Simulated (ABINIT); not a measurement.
**InP (F-43m): G0W0 in ABINIT against the k mesh**

Aim: move the k mesh of a G0W0 run on InP (F-43m) over a wide range.

Program: ABINIT 10.8.3. Level of theory: PBE and many-body steps on it, plane waves. Results are calculated unless marked as measured.

The database entry behind the starting cell differs from later determinations by our own check (0.1 to 0.3 % short, probably kX units), so it need not match the best structure at ambient conditions.

### Step 1. The structure

Symmetry: F-43m, No. 216, cubic system. Conventional cell: a = 5.861 Å, b = 5.861 Å, c = 5.861 Å, α = 90.00°, β = 90.00°, γ = 90.00°. Nearest to In lie 4 P at 2.54 Å. P has 4 In at 2.54 Å nearest. Farther neighbours are not listed.

Structure file:

```cif
data_structure
_symmetry_space_group_name_H-M 'P 1'
_symmetry_Int_Tables_number 1
_cell_length_a 4.1444
_cell_length_b 4.1444
_cell_length_c 4.1444
_cell_angle_alpha 60.000
_cell_angle_beta 60.000
_cell_angle_gamma 60.000
_cell_volume 50.33
loop_
_atom_site_label
_atom_site_type_symbol
_atom_site_fract_x
_atom_site_fract_y
_atom_site_fract_z
_atom_site_occupancy
In1 In 0.00000 0.00000 0.00000 1
P2 P 0.25000 0.25000 0.25000 1
```

The cell and positions come from the Crystallography Open Database and are kept as given unless a step says otherwise.

### Step 2. Empty states on the mesh, 4×4×4 mesh, 98 bands

This step: ABINIT 10.8.3; DFT, PBE, plane waves, norm-conserving pseudopotentials.

The sums over transitions need many empty states on a uniform mesh; this step solves for them.

run.abi reads:

```
acell 3*1.0 Angstrom
rprim 
  -0.000000000000 2.930500000000 2.930500000000
  2.930500000000 -0.000000000000 2.930500000000
  2.930500000000 2.930500000000 -0.000000000000
ntypat 2
znucl 49 15
natom 2
typat 1 2
xred 
  0.000000000000 0.000000000000 0.000000000000
  0.250000000000 0.250000000000 0.250000000000
pp_dirpath "pseudos"
pseudos "In.upf, P.upf"
ecut 31
ngkpt 4 4 4
nshiftk 1
shiftk 0 0 0
kptopt 1
chksymbreak 0
irdden 1
istwfk *1
nband 98
prtvol 0
optdriver 6
gwr_task "HDIAGO"
paral_kgb 0
occopt 1
indata_prefix "in"
outdata_prefix "out"
tmpdata_prefix "tmp"
```

Command:

```
> OMP_NUM_THREADS=1 mpirun -n 4 abinit run.abi > log
```

Numbers of over 12 decimals in the logs are rounded to 6 here.

The program printed:

```text
.Version 10.8.3 of ABINIT. v10.8.2 released Aug 2026.

 Symmetries : space group F-4 3 m (#216); Bravais cF (face-center cubic)
[... echo of the input left out ...]
== DATASET  1 ==================================================================
-   mpi_nproc: 4, omp_nthreads: 1 (-1 if OMP is not activated)

--- !DatasetInfo
iteration_state: {dtset: 1, }
dimensions: {natom: 2, nkpt: 8, mband: 98, nsppol: 1, nspinor: 1, nspden: 1, mpw: 2826, }
cutoff_energies: {ecut:  31.0, pawecutdg:  -1.0, }
[...]
Direct band gap semiconductor
 Fundamental gap:     0.709 (eV)
   VBM:     4.474 (eV) at k: [ 0.0000E+00,  0.0000E+00,  0.0000E+00]
   CBM:     5.183 (eV) at k: [ 0.0000E+00,  0.0000E+00,  0.0000E+00]
 Direct gap:         0.709 (eV) at k: [ 0.0000E+00,  0.0000E+00,  0.0000E+00]

== END DATASET(S) ==============================================================
================================================================================

 -outvars: echo values of variables after computation  --------
           etotal      0.0000000000E+00
            nband          98
             nkpt           8
          spgroup         216
 [... the other variables as echoed above ...]

 Calculation completed.
```

It took 38 s on 4 MPI ranks of Arm Neoverse V1, shared host; peak memory 2 GiB; 2.5 min of CPU time.

Numbers from this step:

| Property | Result |
| --- | --- |
| gap | 0.7094 eV |
| k of the valence top | 0, 0, 0 |
| k of the conduction bottom | 0, 0, 0 |
| least direct gap | 0.7094 eV |
| k points computed | 8 |
| lowest point of the top converged band, above the valence top | 68.9617 eV |

On this mesh the gap is 0.709 eV.

The density comes from a self-consistent run that is not shown.

### Step 3. Empty states on the mesh, 2×2×2 mesh, 33 bands

Changes to run.abi since step 2:

```diff
@@ -15,3 +15,3 @@
 ecut 31
-ngkpt 4 4 4
+ngkpt 2 2 2
 nshiftk 1
@@ -20,10 +20,10 @@
 chksymbreak 0
+iscf -2
 irdden 1
 istwfk *1
-nband 98
+nband 33
+nbdbuf 4
+tolwfr 1e-09
+nstep 60
 prtvol 0
-optdriver 6
-gwr_task "HDIAGO"
-paral_kgb 0
-occopt 1
 indata_prefix "in"
```

The program printed:

```text
.Version 10.8.3 of ABINIT. v10.8.2 released Aug 2026.

 Symmetries : space group F-4 3 m (#216); Bravais cF (face-center cubic)
[... echo of the input left out ...]
== DATASET  1 ==================================================================
-   mpi_nproc: 4, omp_nthreads: 1 (-1 if OMP is not activated)
-    --> not optimal distribution: autoparal keyword recommended in input file <--

--- !DatasetInfo
iteration_state: {dtset: 1, }
dimensions: {natom: 2, nkpt: 3, mband: 33, nsppol: 1, nspinor: 1, nspden: 1, mpw: 2788, }
cutoff_energies: {ecut:  31.0, pawecutdg:  -1.0, }
[...]
0.57734    0.57734    0.57734    0.67626    0.96075    0.96075    0.96075    1.05086
   1.05086    1.05086    1.07230    1.07230    1.07263    1.07263    1.07263    1.20224
   1.38660
 prteigrs : prtvol=0 or 1, do not print more k-points.

== END DATASET(S) ==============================================================
================================================================================

 -outvars: echo values of variables after computation  --------
            nband          33
             nkpt           3
          spgroup         216
 [... the other variables as echoed above ...]

 Calculation completed.
```

The job ended after 5.5 s (4 MPI ranks; peak memory 0.24 GiB; 22 s of CPU time).

This step gave:

```yaml
gap: 0.7094 eV
k_of_the_valence_top: 0, 0, 0
k_of_the_conduction_bottom: 0, 0, 0
least_direct_gap: 0.7094 eV
k_points_computed: 3
lowest_point_of_the_top_converged_band_above_the_valence_top: 24.71 eV
```

On this mesh the gap is 0.709 eV.

### Step 4. Empty states on the mesh, 6×6×6 mesh, 33 bands

Changes to run.abi since step 3:

```diff
@@ -15,3 +15,3 @@
 ecut 31
-ngkpt 2 2 2
+ngkpt 6 6 6
 nshiftk 1
```

The program printed:

```text
.Version 10.8.3 of ABINIT. v10.8.2 released Aug 2026.

 Symmetries : space group F-4 3 m (#216); Bravais cF (face-center cubic)
[... echo of the input left out ...]
== DATASET  1 ==================================================================
-   mpi_nproc: 4, omp_nthreads: 1 (-1 if OMP is not activated)

--- !DatasetInfo
iteration_state: {dtset: 1, }
dimensions: {natom: 2, nkpt: 16, mband: 33, nsppol: 1, nspinor: 1, nspden: 1, mpw: 2822, }
cutoff_energies: {ecut:  31.0, pawecutdg:  -1.0, }
[...]
0.57734    0.57734    0.57734    0.67626    0.96075    0.96075    0.96075    1.05086
   1.05086    1.05086    1.07230    1.07230    1.07263    1.07263    1.07263    1.20224
   1.38660
 prteigrs : prtvol=0 or 1, do not print more k-points.

== END DATASET(S) ==============================================================
================================================================================

 -outvars: echo values of variables after computation  --------
            nband          33
             nkpt          16
          spgroup         216
 [... the other variables as echoed above ...]

 Calculation completed.
```

Run time: 16 s. Hardware: 4 MPI ranks; peak memory 0.26 GiB; 66 s of CPU time.

This step gave:

| Item | Value |
| --- | --- |
| gap | 0.7094 eV |
| k of the valence top | 0, 0, 0 |
| k of the conduction bottom | 0, 0, 0 |
| least direct gap | 0.7094 eV |
| k points computed | 16 |
| lowest point of the top converged band, above the valence top | 24.21 eV |

On this mesh the gap is 0.709 eV.

### Step 5. Screening, 2×2×2 mesh, 29 bands, screening to 106.1 eV

The RPA dielectric matrix is built and inverted for each q.

This step: RPA screening on PBE, plane waves, norm-conserving pseudopotentials.

Changes to run.abi since step 4:

```diff
@@ -15,3 +15,3 @@
 ecut 31
-ngkpt 6 6 6
+ngkpt 2 2 2
 nshiftk 1
@@ -20,10 +20,11 @@
 chksymbreak 0
-iscf -2
-irdden 1
 istwfk *1
-nband 33
-nbdbuf 4
-tolwfr 1e-09
-nstep 60
-prtvol 0
+occopt 1
+irdwfk 1
+optdriver 3
+nband 29
+ecuteps 3.9
+inclvkb 2
+awtr 1
+symchi 1
 indata_prefix "in"
```

The program printed:

```text
.Version 10.8.3 of ABINIT. v10.8.2 released Aug 2026.

 Symmetries : space group F-4 3 m (#216); Bravais cF (face-center cubic)
[... echo of the input left out ...]
== DATASET  1 ==================================================================
-   mpi_nproc: 4, omp_nthreads: 1 (-1 if OMP is not activated)

--- !DatasetInfo
iteration_state: {dtset: 1, }
dimensions: {natom: 2, nkpt: 3, mband: 29, nsppol: 1, nspinor: 1, nspden: 1, mpw: 2788, }
cutoff_energies: {ecut:  31.0, pawecutdg:  -1.0, }
electrons: {nelect:   1.80000000E+01, charge:   0.00000000E+00, occopt:   1.00000000E+00, tsmear:   1.00000000E-02, }

 SCREENING: Calculation of the susceptibility and dielectric matrices

 Based on a program developped by R.W. Godby, V. Olevano, G. Onida, and L. Reining.
 Incorporated in ABINIT by V. Olevano, G.-M. Rignanese, and M. Torrent.
.Using double precision arithmetic ; gwpc =  8

[... cell and pseudopotentials left out ...]
--------------------------------------------------------------------------------

 ==== K-mesh for the wavefunctions ====
 Number of points in the irreducible wedge :     3
[... list of points left out ...]
 Together with 24 symmetry operations and time-reversal symmetry
 yields     8 points in the full Brillouin Zone.

 ==== Q-mesh for the screening function ====
 Number of points in the irreducible wedge :     3
[... list of points left out ...]
 Together with 24 symmetry operations and time-reversal symmetry
 yields     8 points in the full Brillouin Zone.

 setmesh: FFT mesh size selected  =    27x   27x   27
          total number of points  =        19683

 vcoul_init : cutoff-mode = AUXILIARY_FUNCTION
 q-points for optical limit:   1
     1)      0.000010    0.000020    0.000030

- screening: taking advantage of time-reversal symmetry
- Maximum band index for partially occupied states nbvw = 9
- Remaining bands to be divided among processors   nbcw = 20
- Number of bands treated by each node ~5

 Number of electrons calculated from density =   18.0000; Expected =   18.0000
 average of density, n =  0.052993
 r_s =    1.6516
 omega_plasma =   22.2058 [eV]

 calculating chi0 at frequencies [eV] :
  1    0.000000E+00    0.000000E+00
  2    0.000000E+00    2.220578E+01

--------------------------------------------------------------------------------
  q-point number  1        q = ( 0.000000, 0.000000, 0.000000) [r.l.u.]
--------------------------------------------------------------------------------
[... chi0 elements left out ...]
 For q-point:  0.000010 0.000020 0.000030
  dielectric constant = 202.6168
  dielectric constant without local fields = 263.4739

  Average fulfillment of the sum rule on Im[epsilon] for q-point    1 :     30.36  [%]
[... wings left out ...]
  q-point number  2        q = ( 0.500000, 0.000000, 0.000000) [r.l.u.]
--------------------------------------------------------------------------------
[... chi0 elements left out ...]
  Average fulfillment of the sum rule on Im[epsilon] for q-point    2 :     43.53  [%]

 [... 1 further q-points ...]
```

Run time: 2.6 s. Hardware: 4 MPI ranks; peak memory 0.09 GiB.

This step gave:

```yaml
eps_infinity_with_local_fields_on_this_mesh_along_the_program_s_q_direction: 202.6
the_same_without_local_fields: 263.5
plasma_frequency: 22.21 eV
plane_waves_in_the_screening_matrix: 137
```

Local fields lower ε∞ by 23 %. The value itself is an artefact of the mesh, where one narrow direct gap carries too much weight.

### Step 6. 2×2×2

This step: G0W0 on PBE, plane waves, norm-conserving pseudopotentials.

Changes to run.abi since step 5:

```diff
@@ -23,8 +23,15 @@
 irdwfk 1
-optdriver 3
+optdriver 4
 nband 29
+gwcalctyp 0
+ecutsigx 31
+symsigma 1
+nkptgw 1
+kptgw 
+  0.0000000000 0.0000000000 0.0000000000
+bdgw 
+  7 13
 ecuteps 3.9
-inclvkb 2
-awtr 1
-symchi 1
+irdscr 1
+ppmodel 1
 indata_prefix "in"
```

The program printed:

```text
.Version 10.8.3 of ABINIT. v10.8.2 released Aug 2026.

 Symmetries : space group F-4 3 m (#216); Bravais cF (face-center cubic)
[... echo of the input left out ...]
== DATASET  1 ==================================================================
-   mpi_nproc: 4, omp_nthreads: 1 (-1 if OMP is not activated)

--- !DatasetInfo
iteration_state: {dtset: 1, }
dimensions: {natom: 2, nkpt: 3, mband: 29, nsppol: 1, nspinor: 1, nspden: 1, mpw: 2788, }
cutoff_energies: {ecut:  31.0, pawecutdg:  -1.0, }
electrons: {nelect:   1.80000000E+01, charge:   0.00000000E+00, occopt:   1.00000000E+00, tsmear:   1.00000000E-02, }

 SIGMA: Calculation of the GW corrections

 Based on a program developped by R.W. Godby, V. Olevano, G. Onida, and L. Reining.
 Incorporated in ABINIT by V. Olevano, G.-M. Rignanese, and M. Torrent.
.Using double precision arithmetic ; gwpc =  8

[... cell and pseudopotentials left out ...]
--------------------------------------------------------------------------------

 ==== K-mesh for the wavefunctions ====
 Number of points in the irreducible wedge :     3
[... list of points left out ...]
 Together with 24 symmetry operations and time-reversal symmetry
 yields     8 points in the full Brillouin Zone.

 ==== Q-mesh for screening function ====
 Number of points in the irreducible wedge :     3
[... list of points left out ...]
 Together with 24 symmetry operations and time-reversal symmetry
 yields     8 points in the full Brillouin Zone.

 vcoul_init : cutoff-mode = AUXILIARY_FUNCTION
 q-points for optical limit:   1
     1)      0.000010    0.000020    0.000030
 setmesh: FFT mesh size selected  =    40x   40x   40
          total number of points  =        64000

 Number of electrons calculated from density =   18.0000; Expected =   18.0000
 average of density, n =  0.052993
 r_s =    1.6516
 omega_plasma =   22.2058 [eV]

 === KS Band Gaps ===
  >>>> For spin  1
   Minimum direct gap =   0.7094 [eV], located at k-point      :   0.0000  0.0000  0.0000
   Fundamental gap    =   0.7094 [eV], Top of valence bands at :   0.0000  0.0000  0.0000
                                       Bottom of conduction at :   0.0000  0.0000  0.0000
 SIGMA fundamental parameters:
 PLASMON POLE MODEL  1
 number of plane-waves for SigmaX                 2741
 number of plane-waves for SigmaC and W            137
 number of plane-waves for wavefunctions          2741
 number of bands                                    29
 number of independent spin polarizations            1
 number of spinorial components                      1
 number of k-points in IBZ                           3
 number of q-points in IBZ                           3
 number of symmetry operations                      24
 number of k-points in BZ                            8
 number of q-points in BZ                            8
 number of frequencies for dSigma/dE                 9
 frequency step for dSigma/dE [eV]                0.25
 number of omega for Sigma on real axis              0
 max omega for Sigma on real axis  [eV]           0.00
 zcut for avoiding poles [eV]                     0.10

 EPSILON^-1 parameters (SCR file):
 dimension of the eps^-1 matrix on file            137
 dimension of the eps^-1 matrix used               137
 number of plane-waves for wavefunctions          2741
 number of bands                                    29
 number of q-points in IBZ                           3
 number of frequencies                               2
 number of real frequencies                          1
 number of imag frequencies                          1

 matrix elements of self-energy operator (all in [eV])

 Perturbative Calculation

--- !SelfEnergy_ee
iteration_state: {dtset: 1, }
kpoint     : [   0.000,    0.000,    0.000, ]
spin       : 1
KS_gap     :    0.709
QP_gap     :    1.068
Delta_QP_KS:    0.359
data: !SigmaeeData |
     Band     E0 <VxcDFT>   SigX SigC(E0)      Z dSigC/dE  Sig(E)    E-E0       E
        7   4.474 -12.661 -14.597   2.629   0.790  -0.267 -12.114   0.547   5.020
        8   4.474 -12.661 -14.597   2.629   0.790  -0.267 -12.114   0.547   5.020
        9   4.474 -12.661 -14.597   2.629   0.790  -0.267 -12.114   0.547   5.020
       10   5.183 -11.203  -6.478  -3.599   0.804  -0.244 -10.298   0.906   6.089
       11   8.562 -10.135  -5.847  -3.462   0.815  -0.228  -9.462   0.673   9.235
       12   8.562 -10.135  -5.847  -3.462   0.815  -0.228  -9.462   0.673   9.235
       13   8.562 -10.135  -5.847  -3.462   0.815  -0.228  -9.462   0.673   9.235

== END DATASET(S) ==============================================================
================================================================================

 -outvars: echo values of variables after computation  --------
           etotal      0.0000000000E+00
            nband          29
             nkpt           3
          spgroup         216
 [... the other variables as echoed above ...]

 Calculation completed.
```

Wall time 2.6 s (4 MPI ranks); peak memory 0.11 GiB; 10 s of CPU time.

This step gave:

| Item | Value |
| --- | --- |
| G0W0 gap on the points computed | 1.069 eV |
| starting gap on the mesh | 0.7094 eV |
| k of the valence top | 0, 0, 0 |
| k of the conduction bottom | 0, 0, 0 |
| Z at the valence top | 0.79 |
| Z at the conduction bottom | 0.804 |
| least direct G0W0 gap on the computed points | 1.069 eV |

### Step 7. Screening, 4×4×4 mesh, 29 bands, screening to 106.1 eV

This step: RPA screening on PBE, plane waves, norm-conserving pseudopotentials.

Changes to run.abi since step 6:

```diff
@@ -15,3 +15,3 @@
 ecut 31
-ngkpt 2 2 2
+ngkpt 4 4 4
 nshiftk 1
@@ -23,15 +23,8 @@
 irdwfk 1
-optdriver 4
+optdriver 3
 nband 29
-gwcalctyp 0
-ecutsigx 31
-symsigma 1
-nkptgw 1
-kptgw 
-  0.0000000000 0.0000000000 0.0000000000
-bdgw 
-  7 13
 ecuteps 3.9
-irdscr 1
-ppmodel 1
+inclvkb 2
+awtr 1
+symchi 1
 indata_prefix "in"
```

The program printed:

```text
.Version 10.8.3 of ABINIT. v10.8.2 released Aug 2026.

 Symmetries : space group F-4 3 m (#216); Bravais cF (face-center cubic)
[... echo of the input left out ...]
== DATASET  1 ==================================================================
-   mpi_nproc: 4, omp_nthreads: 1 (-1 if OMP is not activated)

--- !DatasetInfo
iteration_state: {dtset: 1, }
dimensions: {natom: 2, nkpt: 8, mband: 29, nsppol: 1, nspinor: 1, nspden: 1, mpw: 2826, }
cutoff_energies: {ecut:  31.0, pawecutdg:  -1.0, }
electrons: {nelect:   1.80000000E+01, charge:   0.00000000E+00, occopt:   1.00000000E+00, tsmear:   1.00000000E-02, }

 SCREENING: Calculation of the susceptibility and dielectric matrices

 Based on a program developped by R.W. Godby, V. Olevano, G. Onida, and L. Reining.
 Incorporated in ABINIT by V. Olevano, G.-M. Rignanese, and M. Torrent.
.Using double precision arithmetic ; gwpc =  8

[... cell and pseudopotentials left out ...]
--------------------------------------------------------------------------------

 ==== K-mesh for the wavefunctions ====
 Number of points in the irreducible wedge :     8
[... list of points left out ...]
 Together with 24 symmetry operations and time-reversal symmetry
 yields    64 points in the full Brillouin Zone.

 ==== Q-mesh for the screening function ====
 Number of points in the irreducible wedge :     8
[... list of points left out ...]
 Together with 24 symmetry operations and time-reversal symmetry
 yields    64 points in the full Brillouin Zone.

 setmesh: FFT mesh size selected  =    27x   27x   27
          total number of points  =        19683

 vcoul_init : cutoff-mode = AUXILIARY_FUNCTION
 q-points for optical limit:   1
     1)      0.000010    0.000020    0.000030

- screening: taking advantage of time-reversal symmetry
- Maximum band index for partially occupied states nbvw = 9
- Remaining bands to be divided among processors   nbcw = 20
- Number of bands treated by each node ~5

 Number of electrons calculated from density =   18.0000; Expected =   18.0000
 average of density, n =  0.052993
 r_s =    1.6516
 omega_plasma =   22.2058 [eV]

 calculating chi0 at frequencies [eV] :
  1    0.000000E+00    0.000000E+00
  2    0.000000E+00    2.220578E+01

--------------------------------------------------------------------------------
  q-point number  1        q = ( 0.000000, 0.000000, 0.000000) [r.l.u.]
--------------------------------------------------------------------------------
[... chi0 elements left out ...]
 For q-point:  0.000010 0.000020 0.000030
  dielectric constant =  42.4503
  dielectric constant without local fields =  45.1174

  Average fulfillment of the sum rule on Im[epsilon] for q-point    1 :     32.38  [%]
[... wings left out ...]
  q-point number  2        q = ( 0.250000, 0.000000, 0.000000) [r.l.u.]
--------------------------------------------------------------------------------
[... chi0 elements left out ...]
  Average fulfillment of the sum rule on Im[epsilon] for q-point    2 :     53.42  [%]

 [... 6 further q-points ...]
```

Run time: 5.5 s. Hardware: 4 MPI ranks; peak memory 0.45 GiB.

This step gave:

- ε∞ with local fields, on this mesh, along the program's q direction: 42.45
- the same without local fields: 45.12
- plasma frequency: 22.21 eV
- plane waves in the screening matrix: 137

(Continued in part 2 of 2.)

[Paths, hosts, dates, memory and timing lines, banners, echoed tables and standing remarks are left out of the program output.]

[Logs are printed without paths, hosts, clocks, repeated set-up lines and the standing remarks that a program may print on its own settings, such as how far it seeks lower states.]

[Runs of the session that timed out or met a known fault of the program may be left out.]

[Hosts, paths, dates, database ids (printed as entryN), source tags and the programs' standing remarks are cut or masked in the printed files.]

[G0W0 gaps are taken among the corrected bands and points alone; a level outside them can change the order at an edge.]

[Where the unnamed code stands beside ABINIT at settings called matched, ABINIT's density can come from a denser mesh and the files from another edition; pairs whose starting gaps differed by over 0.03 eV were left out, so agreement reads better than it is.]
